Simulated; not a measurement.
**ZrO2 (P4_2/nmc): zone-centre modes under pressure**

Aim: how do the optical modes of ZrO2 (P4_2/nmc) move with volume?

Method: DFT PBE, scalar-relativistic, plane waves, PAW; PAW set soft_1.

Report form: the programs' logs are mostly left out.

## 1. The starting structure

It takes space group P4_2/nmc (No. 137, tetragonal). The conventional cell has a = 3.596 Å, b = 3.596 Å, c = 5.177 Å, α = 90.00°, β = 90.00°, γ = 90.00°. Nearest to O lie 4 Zr at 2.08 to 2.37 Å. Nearest to Zr lie 8 O at 2.08 to 2.37 Å. Farther neighbours and most contacts between anions are not listed.

## 2. Relaxation

Harmonic phonons are second derivatives at a point where the forces vanish, and they are wanted at zero stress, so atoms and cell are relaxed first.

File input.yaml:

```yaml
crystal:
  lattice:
    - [3.5961, 0.0, 0.0]
    - [0.0, 3.5961, 0.0]
    - [0.0, 0.0, 5.177]
  atoms:
    - { symbol: O, position: [0.0, 0.5, 0.203] }
    - { symbol: O, position: [0.0, 0.5, 0.703] }
    - { symbol: O, position: [0.5, 0.0, 0.297] }
    - { symbol: O, position: [0.5, 0.0, 0.797] }
    - { symbol: Zr, position: [0.0, 0.0, 0.0] }
    - { symbol: Zr, position: [0.5, 0.5, 0.5] }
kpoints:
  mp_grid: { grid: [6, 6, 6] }
hamiltonian:
  xc: pbe
  pseudopotentials: { kind: paw, paw: { folder: soft_1 } }
scf:
  occupations: { method: gaussian, width: 0.02 }
output:
  forces: true
  stress: true
  eigenvalues: true
  write_density: true
  write_potential: true
  elf: true
  volumetric_format: npy
relax:
  adjacent_minimum: "off"
  f_tol: 0.005
  max_steps: 80
  cell: { stress_tol: 0.05 }
```

The run is started by

```console
dft run input.yaml --threads 4 --pin off --max-ram 16384MiB --backend cpu --events-out ev --progress --plain --runs-dir out
```

Elapsed: 14 s, on 4 threads of Arm Neoverse V1, shared host; peak memory 0.42 GiB; 51 s of CPU time.

Relaxation path:

| step | energy less that of the first step (eV) | largest force component (eV/Å) | pressure (GPa) | volume (Å³) |
| --- | --- | --- | --- | --- |
| 1 | 0.0000 | 0.0473 | 5.24 | 66.95 |
| 2 | -0.0251 | 0.1588 | -1.15 | 68.95 |
| 3 | -0.0287 | 0.0948 | -0.87 | 68.95 |
| 4 | -0.0335 | 0.0617 | -0.24 | 68.91 |
| 5 | -0.0364 | 0.0089 | 0.24 | 69.12 |
| 6 | -0.0363 | 0.0000 | 0.01 | 69.18 |
| 7* | -0.0435 | 0.0001 | 0.20 | 69.18 |
| 8 | -0.0434 | 0.0000 | 0.00 | 69.28 |
| 9* | -0.0436 | 0.0000 | 0.01 | 69.28 |

Relaxation steps marked * repeat the geometry before them on a plane-wave basis chosen anew for their cell, so energy and pressure can jump there.

The run keeps the 16 symmetry operations that it works with, so distortions that break them were not tested.

```csv
"conventional cell, symmetrised",before,after,change
a (Å),3.596,3.621,+0.7 %
b (Å),3.596,3.621,+0.7 %
c (Å),5.177,5.284,+2.1 %
volume (Å³/atom),11.16,11.55,+3.5 %
```

The atoms that moved most (Å, as changes of fractional coordinates times the final cell):

```
atom     dx     dy      dz  length
  O3  0.000  0.000   0.055   0.055
  O1  0.000  0.000  -0.055   0.055
  O2  0.000  0.000  -0.055   0.055
  O4  0.000  0.000   0.055   0.055
```

Final coordinates:

```cif
data_structure
_symmetry_space_group_name_H-M 'P 1'
_symmetry_Int_Tables_number 1
_cell_length_a 3.6208
_cell_length_b 3.6208
_cell_length_c 5.2841
_cell_angle_alpha 90.000
_cell_angle_beta 90.000
_cell_angle_gamma 90.000
_cell_volume 69.28
loop_
_atom_site_label
_atom_site_type_symbol
_atom_site_fract_x
_atom_site_fract_y
_atom_site_fract_z
_atom_site_occupancy
O1 O 0.00000 0.50000 0.19251 1
O2 O 0.00000 0.50000 0.69251 1
O3 O 0.50000 0.00000 0.30749 1
O4 O 0.50000 0.00000 0.80749 1
Zr5 Zr 0.00000 0.00000 0.00000 1
Zr6 Zr 0.50000 0.50000 0.50000 1
```

A gap read on the k-mesh alone can miss the band edges.

This step gave:

- pressure: 0.005827 GPa
- gap on the k-mesh: 4.064 eV
- volume per atom: 11.55 Å³

ELF in the ac plane at fractional y = 0.000, with atoms of O and Zr within 0.2 Å of it. It is the smooth field of the valence electrons, not physical close to the nuclei.

Values, 20 rows by 14 columns, each cell a mean:
```
0.38 0.59 0.73 0.48 0.26 0.49 0.71 0.73 0.67 0.41 0.26 0.60 0.72 0.54
0.73 0.75 0.64 0.34 0.43 0.74 0.79 0.78 0.79 0.67 0.36 0.42 0.68 0.74
0.73 0.63 0.37 0.28 0.63 0.80 0.66 0.56 0.72 0.79 0.54 0.25 0.44 0.66
0.27 0.19 0.12 0.38 0.74 0.78 0.51 0.33 0.61 0.80 0.69 0.25 0.12 0.21
0.05 0.04 0.10 0.43 0.73 0.80 0.67 0.58 0.72 0.80 0.70 0.30 0.07 0.04
0.02 0.03 0.09 0.36 0.64 0.78 0.80 0.80 0.80 0.76 0.59 0.25 0.07 0.03
0.02 0.03 0.06 0.19 0.40 0.59 0.70 0.72 0.68 0.55 0.35 0.13 0.04 0.02
0.02 0.02 0.03 0.07 0.15 0.25 0.32 0.34 0.30 0.22 0.13 0.06 0.03 0.02
0.01 0.02 0.02 0.05 0.07 0.09 0.10 0.11 0.10 0.08 0.06 0.04 0.02 0.02
0.01 0.02 0.04 0.11 0.20 0.28 0.33 0.35 0.32 0.26 0.18 0.08 0.03 0.02
0.01 0.03 0.10 0.29 0.48 0.62 0.69 0.70 0.67 0.59 0.44 0.22 0.07 0.02
0.02 0.05 0.19 0.49 0.69 0.78 0.79 0.77 0.79 0.77 0.66 0.39 0.14 0.04
0.02 0.06 0.24 0.58 0.76 0.78 0.63 0.54 0.69 0.79 0.74 0.48 0.18 0.05
0.02 0.05 0.22 0.59 0.78 0.77 0.50 0.33 0.60 0.79 0.76 0.47 0.16 0.04
0.04 0.04 0.12 0.47 0.75 0.81 0.68 0.59 0.73 0.81 0.71 0.34 0.09 0.04
0.20 0.16 0.11 0.24 0.58 0.79 0.82 0.81 0.82 0.76 0.51 0.16 0.11 0.17
0.62 0.56 0.36 0.15 0.28 0.58 0.73 0.75 0.70 0.50 0.22 0.19 0.42 0.58
0.77 0.81 0.76 0.38 0.12 0.17 0.28 0.31 0.26 0.14 0.14 0.53 0.79 0.80
0.49 0.69 0.82 0.59 0.18 0.08 0.10 0.10 0.09 0.07 0.24 0.72 0.81 0.64
0.15 0.48 0.77 0.61 0.21 0.16 0.28 0.31 0.25 0.14 0.27 0.72 0.73 0.38
```
Columns run along a (3.6 Å), rows up along c (5.3 Å). Atoms in or near the plane, at fractional coordinates: O at (0.50, 0.31), O at (0.50, 0.81), Zr at (0.00, 0.00).

Electrostatic potential energy in the ac plane at fractional y = 0.000, with atoms of O and Zr within 0.2 Å of it. With pseudopotentials it is smooth inside the atoms' cores, unlike the true potential.

Ten even steps from '0' (-47 eV) to '9' (16 eV), each cell a mean:
```
00147888887300
01268754577520
33578532358753
77887421258887
88998532369998
99999855689999
99999999999999
99999999999999
99999999999999
99999999999999
99999998999999
99999754589999
99998532369999
99998421258999
89998532369999
77899755689887
45689998998764
01368999998531
00157999987310
00047999986300
```
Columns run along a (3.6 Å; values clipped at the 3rd and 97th percentile), rows up along c (5.3 Å). Atoms in or near the plane, at fractional coordinates: O at (0.50, 0.31), O at (0.50, 0.81), Zr at (0.00, 0.00).

Valence density in the ac plane at fractional y = 0.000, with atoms of O and Zr within 0.2 Å of it. It is the smooth field of the valence electrons, not physical close to the nuclei.

Values in e/Å³, 20 rows by 14 columns, each cell a mean:
```
4.1 4.0 2.9 1.2 0.6 0.6 0.9 0.9 0.8 0.6 0.7 1.7 3.3 4.1
3.6 3.0 1.9 0.9 0.8 1.4 2.4 2.8 2.1 1.1 0.8 1.1 2.2 3.2
1.8 1.4 0.9 0.6 1.0 2.6 5.1 6.1 4.4 2.0 0.9 0.7 1.0 1.5
0.4 0.3 0.3 0.5 1.1 3.3 6.8 8.2 5.8 2.5 0.9 0.4 0.3 0.4
0.1 0.1 0.2 0.3 0.9 2.4 5.1 6.2 4.3 1.9 0.7 0.3 0.1 0.1
0.1 0.1 0.1 0.2 0.5 1.2 2.3 2.7 1.9 0.9 0.4 0.2 0.1 0.1
0.0 0.0 0.1 0.1 0.2 0.4 0.7 0.8 0.6 0.4 0.2 0.1 0.1 0.0
0.0 0.0 0.0 0.1 0.1 0.2 0.3 0.3 0.2 0.2 0.1 0.1 0.0 0.0
0.0 0.0 0.0 0.1 0.1 0.1 0.2 0.2 0.2 0.1 0.1 0.0 0.0 0.0
0.0 0.0 0.0 0.1 0.1 0.2 0.3 0.3 0.3 0.2 0.1 0.1 0.0 0.0
0.0 0.0 0.1 0.1 0.2 0.5 0.7 0.8 0.7 0.4 0.2 0.1 0.0 0.0
0.0 0.0 0.1 0.2 0.5 1.2 2.3 2.8 2.0 1.0 0.4 0.1 0.1 0.0
0.0 0.1 0.1 0.3 0.8 2.4 5.2 6.3 4.4 1.9 0.7 0.2 0.1 0.0
0.1 0.1 0.1 0.4 1.0 3.1 6.8 8.1 5.7 2.4 0.8 0.3 0.1 0.1
0.1 0.1 0.2 0.3 0.8 2.4 5.0 6.0 4.3 1.8 0.7 0.3 0.1 0.1
0.3 0.3 0.2 0.3 0.5 1.2 2.2 2.6 1.9 1.0 0.5 0.3 0.2 0.3
1.2 1.0 0.6 0.3 0.3 0.5 0.8 0.9 0.7 0.5 0.3 0.4 0.7 1.0
3.2 2.8 1.7 0.6 0.3 0.2 0.3 0.3 0.3 0.2 0.3 0.9 2.0 2.9
4.1 4.0 2.9 1.1 0.4 0.2 0.2 0.2 0.2 0.2 0.4 1.6 3.2 4.1
3.7 4.1 3.3 1.4 0.5 0.3 0.3 0.3 0.3 0.3 0.6 1.9 3.7 4.1
```
Columns run along a (3.6 Å), rows up along c (5.3 Å). Atoms in or near the plane, at fractional coordinates: O at (0.50, 0.31), O at (0.50, 0.81), Zr at (0.00, 0.00).

In this step the volume went from 11.16 to 11.55 Å³/atom.

## 3. Tight relaxation

Phonons need small forces and stress, so the relaxation is finished with tight tolerances on 8×8×6 k points.

File input.yaml:

```yaml
crystal:
  lattice:
    - [3.6208123527, 0.0, 0.0]
    - [0.0, 3.6208123527, 0.0]
    - [0.0, 0.0, 5.2841463215]
  atoms:
    - { symbol: O, position: [0.0, 0.5, 0.1925100977] }
    - { symbol: O, position: [0.0, 0.5, 0.6925100977] }
    - { symbol: O, position: [0.5, 0.0, 0.3074899023] }
    - { symbol: O, position: [0.5, 0.0, 0.8074899023] }
    - { symbol: Zr, position: [0.0, 0.0, 0.0] }
    - { symbol: Zr, position: [0.5, 0.5, 0.5] }
kpoints:
  mp_grid: { grid: [8, 8, 6] }
hamiltonian:
  xc: pbe
  pseudopotentials: { kind: paw, paw: { folder: soft_1 } }
scf:
  occupations: { method: fixed }
output:
  forces: true
  stress: true
  eigenvalues: true
relax:
  adjacent_minimum: "off"
  f_tol: 0.001
  max_steps: 60
  cell: { stress_tol: 0.01 }
```

Elapsed: 4.5 s, on 4 threads; peak memory 0.43 GiB; 17 s of CPU time.

Little changed from the start: no atom moved by 0.005 Å and no cell edge by 0.1 %.

Numbers from this step:

| Item | Value |
| --- | --- |
| pressure | 0.005745 GPa |
| gap on the k-mesh | 4.046 eV |

The largest force component left is 0.0059 meV/Å and the pressure is 0.006 GPa, within the tolerances set. The cell now holds 11.55 Å³/atom.

## 4. Zone-centre response at rest

The modes at rest are the reference of the series, and the response to a field gives the dielectric tensor and the Born charges.

Edit input.yaml of step 3 so:

```diff
@@ -20,9 +20,7 @@
 output:
-  forces: true
-  stress: true
   eigenvalues: true
-relax:
-  adjacent_minimum: "off"
-  f_tol: 0.001
-  max_steps: 60
-  cell: { stress_tol: 0.01 }
+phonons:
+  method: dfpt
+  dielectric: true
+  rigid_motions: translations
+  raman: true
```

Wall time 5.1 min (4 threads); peak memory 1.9 GiB.

Numbers from this step:

- sum-rule residual before enforcement: 1.23e-4 eV/Å²
- miss of the charge sum rule: 4.06e-5 e
- point group: 4/mmm
- highest optical mode at the zone centre (no LO-TO term): 618.5 cm⁻¹
- lowest optical zone-centre mode: 73.49 cm⁻¹
- mean high-frequency dielectric constant: 5.475
- largest Born charge (third of the trace): 5.464 e
- mean static dielectric constant: 91.80
- top of the zone-centre spectrum with the field: 721.5 cm⁻¹

Without the LO-TO term. Patterns of degenerate modes are one choice out of their space. Modes at Γ, with each element's share of the kinetic energy:

```
mode  frequency (cm⁻¹)  symmetry  O %  Zr %
   1               0.0  acoustic   26    74
   2               0.0  acoustic   26    74
   3               0.0  acoustic   26    74
   4              73.5        Eu   86    14
   5              73.5        Eu   86    14
   6             121.5        Eg    4    96
   7             121.5        Eg    4    96
   8             278.8       B1g   12    88
   9             301.5       A1g  100     0
  10             319.9       A2u   74    26
  11             410.7        Eg   98     2
  12             410.7        Eg   98     2
  13             424.1        Eu   88    12
  14             424.1        Eu   88    12
  15             572.2       B1g   88    12
  16             613.5       B2u  100     0
  17             618.5        Eg   98     2
  18             618.5        Eg   98     2
```

Displacements in mode 4 (73.5 cm⁻¹), the largest set to 1:
```
O1  -0.07 -0.04  0.00
O2   0.00  1.00  0.00
O3  -0.07 -0.04  0.00
O4   0.00  1.00  0.00
Zr5  0.01 -0.17  0.00
Zr6  0.01 -0.17  0.00
```

Displacements in mode 6 (121.5 cm⁻¹), the largest set to 1:
```
O1  -0.01  0.31  0.00
O2   0.00 -0.37  0.00
O3   0.01 -0.31  0.00
O4   0.00  0.37  0.00
Zr5 -0.02  1.00  0.00
Zr6  0.02 -1.00  0.00
```

Optical modes at the zone centre, without and with the macroscopic field of the longitudinal modes; each column is sorted by frequency, so a row need not hold one and the same mode. Modes with and without the field, by row:

```csv
rank among optical modes,no field (cm⁻¹),"q along (1, 0, 0) (cm⁻¹)","q along (0, 0, 1) (cm⁻¹)"
1,73.5,73.5,73.5
2,73.5,121.5,73.5
3,121.5,121.5,121.5
4,121.5,204.7,121.5
5,278.8,278.8,278.8
6,301.5,301.5,301.5
7,319.9,319.9,410.7
8,410.7,410.7,410.7
9,410.7,410.7,424.1
10,424.1,424.1,424.1
11,424.1,572.2,572.2
12,572.2,613.5,613.5
13,613.5,618.5,615.7
14,618.5,618.5,618.5
15,618.5,721.5,618.5
```

Born charge (rows field, columns displacement) (e), principal values of the symmetric part by kind of site:

```csv
atom,atoms with these values,low,middle,high,mean
O1,4,-3.79,-2.40,-2.01,-2.73
Zr5,2,4.79,5.80,5.80,5.46
```

In full for Zr5:

```
5.80 0.00 0.00
0.00 5.80 0.00
0.00 0.00 4.79
```

High-frequency dielectric tensor:

```
5.72 0.00 0.00
0.00 5.72 0.00
0.00 0.00 4.98
```

Static dielectric tensor (ions relaxed, fixed cell):

```
128.5   0.0   0.0
  0.0 128.5   0.0
  0.0   0.0  18.5
```

Transverse modes. Infrared lines, with heights relative to the strongest:

| position (cm⁻¹) | label | relative intensity |
| --- | --- | --- |
| 74 | Eu | 40 |
| 122 | Eg | 0.0 |
| 279 | B1g | 0.0 |
| 302 | A1g | 0.0 |
| 320 | A2u | 45 |
| 411 | Eg | 0.0 |
| 424 | Eu | 100 |
| 572 | B1g | 0.0 |
| 614 | B2u | 0.0 |
| 618 | Eg | 0.0 |

Activity x (w_L - w)^4 (n + 1)/w, 532 nm, 300 K; modes without the macroscopic field alone. Raman lines, with heights relative to the strongest:

| position (cm⁻¹) | label | relative intensity |
| --- | --- | --- |
| 74 | Eu | 0.0 |
| 122 | Eg | 10 |
| 279 | B1g | 27 |
| 302 | A1g | 100 |
| 320 | A2u | 0.0 |
| 411 | Eg | 20 |
| 424 | Eu | 0.0 |
| 572 | B1g | 3.9 |
| 614 | B2u | 0.0 |
| 618 | Eg | 39 |

Before it was imposed, the acoustic sum rule was missed by 1.2e-4 eV/Å² and the charge sum rule by 4.1e-5 e. Small misses are needed for a sound result but don't prove that mesh and cutoff are converged. The lowest optical mode is real, 73.5 cm⁻¹.

## 5. Relaxation of a member: 1.06 times the volume at rest

The cell is set to 1.06 times the volume at rest, and shape and atoms relax at that volume.

input.yaml, the sections that differ from step 4:

```yaml
crystal:
  lattice:
    - [3.6757033144, 0.0, 0.0]
    - [0.0, 3.6757033144, 0.0]
    - [0.0, 0.0, 5.4351537876]
  atoms:
    - { symbol: O, position: [0.0, 0.5, 0.1833993259] }
    - { symbol: O, position: [0.0, 0.5, 0.6833993259] }
    - { symbol: O, position: [0.5, 0.0, 0.3166006741] }
    - { symbol: O, position: [0.5, 0.0, 0.8166006741] }
    - { symbol: Zr, position: [0.0, 0.0, 0.0] }
    - { symbol: Zr, position: [0.5, 0.5, 0.5] }
output:
  forces: true
  stress: true
  eigenvalues: true
relax:
  adjacent_minimum: "off"
  f_tol: 0.001
  max_steps: 60
  cell: { stress_tol: 0.01, fix: [volume] }
# kpoints, hamiltonian, scf: as in step 4
# phonons: removed
```

The job ended after 18 s (4 threads; peak memory 0.44 GiB; 71 s of CPU time).

The steps of the relaxation:

| step | energy less that of the first step (eV) | largest force component (eV/Å) | pressure (GPa) | volume (Å³) |
| --- | --- | --- | --- | --- |
| 1 | 0.0000 | 0.1150 | -9.02 | 73.43 |
| 2 | -0.0043 | 0.0794 | -8.38 | 73.43 |
| 3 | -0.0056 | 0.0485 | -7.20 | 73.43 |
| 4 | -0.0066 | 0.0009 | -7.47 | 73.43 |
| 5 | -0.0066 | 0.0000 | -7.48 | 73.43 |
| 6* | -0.0066 | 0.0000 | -7.48 | 73.43 |
| 7 | -0.0066 | 0.0000 | -7.47 | 73.43 |
| 8* | -0.0066 | 0.0000 | -7.47 | 73.43 |

Relaxation steps marked * repeat the geometry before them on a plane-wave basis chosen anew for their cell, so energy and pressure can jump there.

The run keeps the 16 symmetry operations that it works with, so distortions that break them were not tested.

| conventional cell, symmetrised | before | after | change |
| --- | --- | --- | --- |
| a (Å) | 3.676 | 3.666 | -0.3 % |
| b (Å) | 3.676 | 3.666 | -0.3 % |
| c (Å) | 5.435 | 5.463 | +0.5 % |
| volume (Å³/atom) | 12.24 | 12.24 | +0.0 % |

The atoms that moved most (Å, as changes of fractional coordinates times the final cell):

```
atom     dx     dy      dz  length
  O2  0.000  0.000  -0.024   0.024
  O1  0.000  0.000  -0.024   0.024
  O3  0.000  0.000   0.024   0.024
  O4  0.000  0.000   0.024   0.024
```

Final coordinates:

```xyz
6
Lattice="3.6664 0.0000 0.0000 0.0000 3.6664 0.0000 0.0000 0.0000 5.4628" Properties=species:S:1:pos:R:3 pbc="T T T"
O     0.0000    1.8332    0.9774
O     0.0000    1.8332    3.7088
O     1.8332    0.0000    1.7540
O     1.8332    0.0000    4.4853
Zr    0.0000    0.0000    0.0000
Zr    1.8332    1.8332    2.7314
```

Numbers from this step:

| Quantity | Value |
| --- | --- |
| pressure | -7.472 GPa |
| gap on the k-mesh | 4.022 eV |
| volume per atom | 12.24 Å³ |

The largest force component left is 0.0075 meV/Å, at a pressure of -7.47 GPa.

## 6. Modes of this member: 1.06 times the volume at rest

The zone-centre modes follow for 1.06 times the volume at rest, with the response to a field.

input.yaml, the sections that differ from step 5:

```yaml
crystal:
  lattice:
    - [3.666406895, 0.0, 0.0]
    - [0.0, 3.666406895, 0.0]
    - [0.0, 0.0, 5.462751121]
  atoms:
    - { symbol: O, position: [0.0, 0.5, 0.1789219642] }
    - { symbol: O, position: [0.0, 0.5, 0.6789219642] }
    - { symbol: O, position: [0.5, 0.0, 0.3210780358] }
    - { symbol: O, position: [0.5, 0.0, 0.8210780358] }
    - { symbol: Zr, position: [0.0, 0.0, 0.0] }
    - { symbol: Zr, position: [0.5, 0.5, 0.5] }
output:
  eigenvalues: true
phonons:
  method: dfpt
  dielectric: true
  rigid_motions: translations
# kpoints, hamiltonian, scf: as in step 5
# relax: removed
```

The job ended after 2.3 min (4 threads; peak memory 1.8 GiB).

Numbers from this step:

- sum-rule residual before enforcement: 6.36e-5 eV/Å²
- miss of the charge sum rule: 4.76e-5 e
- highest optical mode at the zone centre (no LO-TO term): 582.5 cm⁻¹
- lowest optical zone-centre mode: 31.18 cm⁻¹
- mean high-frequency dielectric constant: 5.399
- largest Born charge (third of the trace): 5.422 e
- mean static dielectric constant: 365.3
- top of the zone-centre spectrum with the field: 714.4 cm⁻¹

Without the LO-TO term. Patterns of degenerate modes are one choice out of their space. The modes at Γ (shares of kinetic energy by element, %):

```csv
mode,frequency (cm⁻¹),symmetry,O %,Zr %
1,0.0,acoustic,26,74
2,0.0,acoustic,26,74
3,0.0,acoustic,26,74
4,31.2,Eu,86,14
5,31.2,Eu,86,14
6,100.2,Eg,7,93
7,100.2,Eg,7,93
8,228.2,B1g,16,84
9,303.6,A2u,74,26
10,322.0,A1g,100,0
11,370.1,Eg,95,5
12,370.1,Eg,95,5
13,405.5,Eu,88,12
14,405.5,Eu,88,12
15,547.9,B1g,84,16
16,565.0,B2u,100,0
17,582.5,Eg,98,2
18,582.5,Eg,98,2
```

Transverse modes. Lines of the infrared spectrum (strongest = 100):

```csv
position (cm⁻¹),label,relative intensity
31,Eu,31
100,Eg,0.0
228,B1g,0.0
304,A2u,36
322,A1g,0.0
370,Eg,0.0
406,Eu,100
548,B1g,0.0
565,B2u,0.0
582,Eg,0.0
```

Without the LO-TO term the lowest optical mode is real, 31.2 cm⁻¹, and the highest lies at 582.5 cm⁻¹.

[end of part 1 of 2]

[Logs are printed without paths, hosts, clocks, repeated set-up lines and the standing remarks that a program may print on its own settings, such as how far it seeks lower states.]

[Hosts, paths, dates, database ids (printed as entryN), source tags and the programs' standing remarks are cut or masked in the printed files.]
